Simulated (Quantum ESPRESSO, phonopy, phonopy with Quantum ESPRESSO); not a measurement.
# CaSe (Fm-3m): a volume series of phonon spectra, part 8 of 8

Which modes of CaSe drive its thermal expansion?

Experimental results on record:
- heat capacity C_P per formula unit 48.1 J/mol/K near room temperature (given in “High-Throughput Prediction of Finite-Temperature Properties using the Quasi-Harmonic Approximation”, 2016, arXiv:1603.06924)

Quantum ESPRESSO 7.5; DFT LDA, scalar-relativistic, plane waves, GBRV ultrasoft pseudopotentials.

So far. Step 25 (Self-consistent run, V/V0 1.05): The run ends at a pressure of -2.53 GPa. Step 26 (Born charges and dielectric tensor): The Born charges sum to zero within 0.0074 e; the rest is removed before use. Acoustic frequencies in this log differ from zero by the error of the sum rule, which ph.x does not impose.

The database entry behind the starting cell differs from later determinations by our own check (0.1 to 0.3 % short, probably kX units), so it need not match the best structure at ambient conditions.

## Step 27: A displaced supercell

One atom (for the harmonic constants) or a pair of atoms (for the cubic ones) is moved by a few hundredths of an ångström; the forces on all atoms give a column of force constants. The threshold is tight because the forces are small.

System of this step: CaSe. The structure is orthorhombic, space group Imm2 (No. 44). The conventional cell has a = 8.325 Å, b = 11.773 Å, c = 8.325 Å, α = 90.00°, β = 90.00°, γ = 90.00°. Nearest to Ca lie 6 Se at 2.93 to 2.96 Å. Nearest to Ca lie 6 Se at 2.94 Å. Ca has 6 Se at 2.94 Å nearest. Se has 6 Ca at 2.94 Å nearest. Farther neighbours and most contacts between anions are not listed.

disp-00001.in reads:

```
 &control
    calculation='scf',
    prefix='x',
    outdir='./tmp',
    pseudo_dir='./pseudo',
    tprnfor=.true.,
    disk_io='none',
 /
 &system
    ibrav=0,
    nat=16,
    ntyp=2,
    ecutwfc=30.0,
    ecutrho=180.0,
    occupations='fixed',
    nbnd=66,
 /
 &electrons
    conv_thr=1.0d-11,
    mixing_beta=0.7,
    electron_maxstep=100,
 /
ATOMIC_SPECIES
 Ca     40.0780  Ca.upf
 Se     78.9710  Se.upf
CELL_PARAMETERS angstrom
     0.000000000    5.886520594    5.886520594
     5.886520594    0.000000000    5.886520594
     5.886520594    5.886520594    0.000000000
ATOMIC_POSITIONS crystal
 Ca     0.002402461   0.000000000   0.000000000
 Ca     0.500000000   0.000000000   0.000000000
 Ca     0.000000000   0.500000000   0.000000000
 Ca     0.500000000   0.500000000   0.000000000
 Ca     0.000000000   0.000000000   0.500000000
 Ca     0.500000000   0.000000000   0.500000000
 Ca     0.000000000   0.500000000   0.500000000
 Ca     0.500000000   0.500000000   0.500000000
 Se     0.250000000   0.250000000   0.250000000
 Se     0.750000000   0.250000000   0.250000000
 Se     0.250000000   0.750000000   0.250000000
 Se     0.750000000   0.750000000   0.250000000
 Se     0.250000000   0.250000000   0.750000000
 Se     0.750000000   0.250000000   0.750000000
 Se     0.250000000   0.750000000   0.750000000
 Se     0.750000000   0.750000000   0.750000000
K_POINTS automatic
 3 3 3 0 0 0
```

Run with:

```bash
$ OMP_NUM_THREADS=1 mpirun -n 4 pw.x -nk 4 -in disp-00001.in > disp-00001.out
```

Log:

```text
[banner, memory and clock lines left out]
Program PWSCF v.7.5

     Message from routine setup:
     using ibrav=0 with symmetry is DISCOURAGED, use correct ibrav instead

     G-vector sticks info

     bravais-lattice index     =            0
     lattice parameter (alat)  =      15.7316  a.u.
     unit-cell volume          =    2752.9771 (a.u.)^3
     number of atoms/cell      =           16
     number of atomic types    =            2
     number of electrons       =       128.00
[...]
atom    1 type  1   force =     0.00000000   -0.00242559   -0.00242559
     atom    2 type  1   force =     0.00000000    0.00065527    0.00065527
     atom    3 type  1   force =     0.00054371   -0.00001555    0.00011154
[...]
atom   15 type  2   force =     0.00000456    0.00008378    0.00008378
     atom   16 type  2   force =     0.00000002    0.00000423    0.00000423

     Total force =     0.004025     Total SCF correction =     0.000002
     Message from routine punch:
     Nothing written, as per user request (disk_io='none')
[key lines of the parts left out:]
!    total energy              =    -947.23673560 Ry
convergence has been achieved in  13 iterations
```

It took 1.8 min on 4 MPI ranks of Arm Neoverse N1, shared host; 7.2 min of CPU time.

## Step 28: Lattice dynamics at this volume, V/V0 1.05

This step: DFT LDA, scalar-relativistic, plane waves, GBRV ultrasoft pseudopotentials (phonopy with Quantum ESPRESSO 4.10.0 / 7.5).

It took 1.8 min on 8 threads.

Phonopy, LO-TO term from ph.x's tensors. Phonon branches along the path, in cm⁻¹:

```tsv
point	branch 1	branch 2	branch 3	branch 4	branch 5	branch 6
Γ	0	0	0	172	172	253
halfway	68	68	126	180	180	211
X	83	83	122	176	176	187
halfway	86	96	120	173	181	188
U	94	115	120	164	190	191
jump to K	94	115	120	164	190	192
halfway	78	97	122	145	185	237
Γ	0	0	0	172	172	253
halfway	77	77	108	163	163	251
L	116	116	147	147	153	249
halfway	108	110	136	156	172	222
W	107	107	122	168	187	187
halfway	92	102	118	173	181	188
X	83	83	122	176	176	187
```

The phonon branches as a text plot (rows in cm⁻¹):

```
    248 |**                      *******************
    237 |  **                   *                   **
    227 |    *                **                      *
    216 |     **            **
    206 |                  *                           *
    195 |       **        ****                          **
    185 |     *************   *****                     *********
    174 |*****    *******          ********           **    *****
    164 |                **        **      ****     ** *****
    153 |                  *     **            ********
    142 |       ***         *****              * *****
    132 |          **      *  **             **       ***
    121 |     **     ******     *                *       *** ****
    111 |                *******            *   * ***********
    100 |    *         **  ***  ***            *           ****
     90 |             *****   **           * **              ****
     79 |       *******         ***         *                   *
     69 |  ** **                   **
     58 |    *                   **      ***
     47 |                          **
     37 | ***                        *   **
     26 | *                          *  *
     16 |                               *
      5 |*                            **
         Γ           X  U|K            Γ         L        W     X
```

No mode is imaginary beyond numerical noise along the path. The highest zone-centre mode (no LO–TO term) moved by -10.2 % for a volume change of +5.0 %.

The time given is that of the 2 pw.x runs on displaced cells behind this step.

## Step 29: How the modes move with volume

This step: DFT LDA, scalar-relativistic, plane waves, GBRV ultrasoft pseudopotentials (phonopy 4.10.0).

Numbers from this step:

- share of modes with a negative Grüneisen parameter: 0

Mean Grüneisen, by row:

```tsv
T (K)	heat-capacity-weighted mean	root mean square
50	1.176	1.351
100	1.383	1.534
200	1.448	1.586
300	1.46	1.596
500	1.466	1.6
800	1.468	1.602
```

Table of mean mode Grueneisen parameter by wavenumber:

```tsv
wavenumber (cm⁻¹)	mean mode Grueneisen parameter
4	-
13	-
22	0.218
31	1.68
40	0.684
49	1.17
58	0.675
67	0.701
76	0.948
85	0.572
94	0.781
102	0.891
111	1.05
120	1.21
129	1.21
138	1.22
147	1.34
156	1.64
165	2.15
174	2.16
183	2.13
192	2.12
201	2.11
210	2.1
218	1.81
227	1.5
236	1.31
245	1.19
254	1.15
263	1.12
```

Volume series, by row:

```tsv
V/V0	V (Å³/atom)	pressure (GPa)	E - E0 (meV/atom)	gap (eV)	zero-point energy (meV/atom)	lowest on the path (cm⁻¹)	highest at Gamma without the LO-TO term (cm⁻¹)
0.97	23.55	1.871	4.305	1.616	30.7	0	203.7
0.985	23.92	0.903	1.093	1.662	30	0	197.6
1	24.28	0.006	0	1.706	29.29	0	191.5
1.015	24.65	-0.824	0.883	1.747	28.6	0	185.6
1.03	25.01	-1.593	3.584	1.787	27.94	0	179.7
1.05	25.5	-2.529	9.756	1.836	27.07	0	172.1
```

The optical frequency at Gamma without the LO-TO term, mode 4 by V/V0:

```tsv
V/V0	optical frequency at Gamma without the LO-TO term, mode 4 (cm⁻¹)
0.9700	204
0.9850	198
1.0000	192
1.0150	186
1.0300	180
1.0500	172
```

Grüneisen at points, by row:

```tsv
point	branch	frequency (cm⁻¹)	mode Grüneisen parameter
Γ	4	191.5	2.09
Γ	6	267.4	1.12
X	1	83.3	0.05
X	3	122.7	0.03
X	4	198	2.24
X	6	210.3	2.33
U	1	98.6	1.06
U	2	115.3	0.09
U	3	125.5	0.89
U	4	184.7	2.26
U	5	209.7	1.83
U	6	212	2.2
K	1	98.6	1.06
K	2	115.3	0.09
K	3	125.5	0.89
K	4	184.7	2.26
K	5	209.7	1.83
K	6	212	2.2
L	1	127.3	1.82
L	3	161.9	1.19
L	4	163.7	2.09
L	6	262.3	1.09
W	1	107.3	0.1
W	3	131.8	1.62
W	4	184	1.81
W	5	209.3	2.18
```

## Step 30: Free-energy fit

Numbers from this step:

- volume expansion coefficient at 300 K: 43.84 1e-6/K
- isothermal bulk modulus at 300 K: 54.02 GPa
- C_P at 300 K: 24.22 J/mol-atom/K
- Grüneisen parameter at 300 K: 1.481

Energy (each curve on its own zero) against volume; values in meV/atom:

```tsv
volume (Å³/atom)	static	F at 0 K	F at 300 K	F at 900 K
23.554	4.3	6.07	8.88	17.4
23.918	1.09	2.15	3.9	9.13
24.283	0	0.36	1	2.87
24.647	0.88	0.55	0.08	-1.4
25.011	3.58	2.59	1	-3.8
25.497	9.76	7.89	4.76	-4.53
```

Phonopy-qha, vinet fit of F(V) at each temperature; no electronic free energy. Qha vinet, by row:

```tsv
T (K)	fitted volume (Å³/atom)	alpha_V (1e-6/K)	B_T (GPa)	C_P (J/mol-atom/K)	Grueneisen
100	24.45	27.53	56.17	16.6	1.371
150	24.49	35.96	55.65	20.74	1.435
200	24.54	40.01	55.11	22.62	1.46
250	24.59	42.32	54.57	23.61	1.472
300	24.64	43.84	54.02	24.22	1.481
350	24.7	44.97	53.48	24.63	1.487
400	24.76	45.88	52.95	24.94	1.493
450	24.81	46.66	52.43	25.18	1.498
500	24.87	47.35	51.91	25.39	1.502
550	24.93	47.98	51.4	25.57	1.506
600	24.99	48.58	50.91	25.74	1.51
650	25.05	49.14	50.41	25.89	1.514
700	25.11	49.68	49.93	26.04	1.517
750	25.18	50.2	49.46	26.18	1.521
800	25.24	50.7	49	26.32	1.524
```

Table of volume expansion coefficient, phonopy-qha, Vinet by temperature:

```tsv
temperature (K)	volume expansion coefficient, phonopy-qha, Vinet (1e-6/K)
75	20.0
100	27.5
150	36.0
175	38.3
225	41.3
250	42.3
275	43.1
325	44.4
350	45.0
375	45.4
425	46.3
450	46.7
500	47.4
525	47.7
550	48.0
600	48.6
625	48.9
650	49.1
700	49.7
725	49.9
775	50.5
800	50.7
```

The fit gives a volume expansion of 43.8 × 10⁻⁶/K at 300 K.

## Step 31: Results

| Property | Result |
| --- | --- |
| volume expansion coefficient at 300 K | 43.84 1e-6/K |
| isothermal bulk modulus at 300 K | 54.02 GPa |
| C_P at 300 K | 24.22 J/mol-atom/K |
| Grüneisen parameter at 300 K | 1.481 |
| mean mode Grüneisen parameter at 300 K | 1.46 |

**Reading.** Near room temperature CaSe expands by 43.8 × 10⁻⁶/K in volume by LDA, with C_P = 24.2 J/(mol K) per mole of atoms and B_T = 54.0 GPa. The q-mesh is coarse, and the expansion can converge slowly with it. The table stops at 800 K because beyond it the fitted volume comes within 1 % of the largest computed cell, where the fit loses its support. C_P at room temperature is 97 % of the classical 3R an atom. A measured heat capacity per formula unit near room temperature is 48.1 J/mol/K (arXiv:1603.06924); the calculated 48.4 J/mol/K differs by +1 %. The heat-capacity-weighted Grüneisen parameter goes from 1.18 at 50 K to 1.47 at 800 K. Weighting γ by the density of states and each mode's heat capacity at 300 K, modes below 90 cm⁻¹ give about 5 % of the sum of γC that drives the expansion, those up to 180 cm⁻¹ 47 % and the rest 48 %. Among the labelled points γ is largest for branch 6 at X (210 cm⁻¹, 2.3) and smallest for branch 3 at X (123 cm⁻¹, 0.03). The supercell is small: only its own wavevectors are exact, and branches between them are interpolated and can be misplaced.

[Logs are printed without paths, hosts, clocks, repeated set-up lines and the standing remarks that a program may print on its own settings, such as how far it seeks lower states.]

[Hosts, paths, dates, database ids (printed as entryN), source tags and the programs' standing remarks are cut or masked in the printed files.]

[A step with changed settings may run another functional than the one named; its input shows which.]

[Of the runs on displaced cells, only some may be shown.]
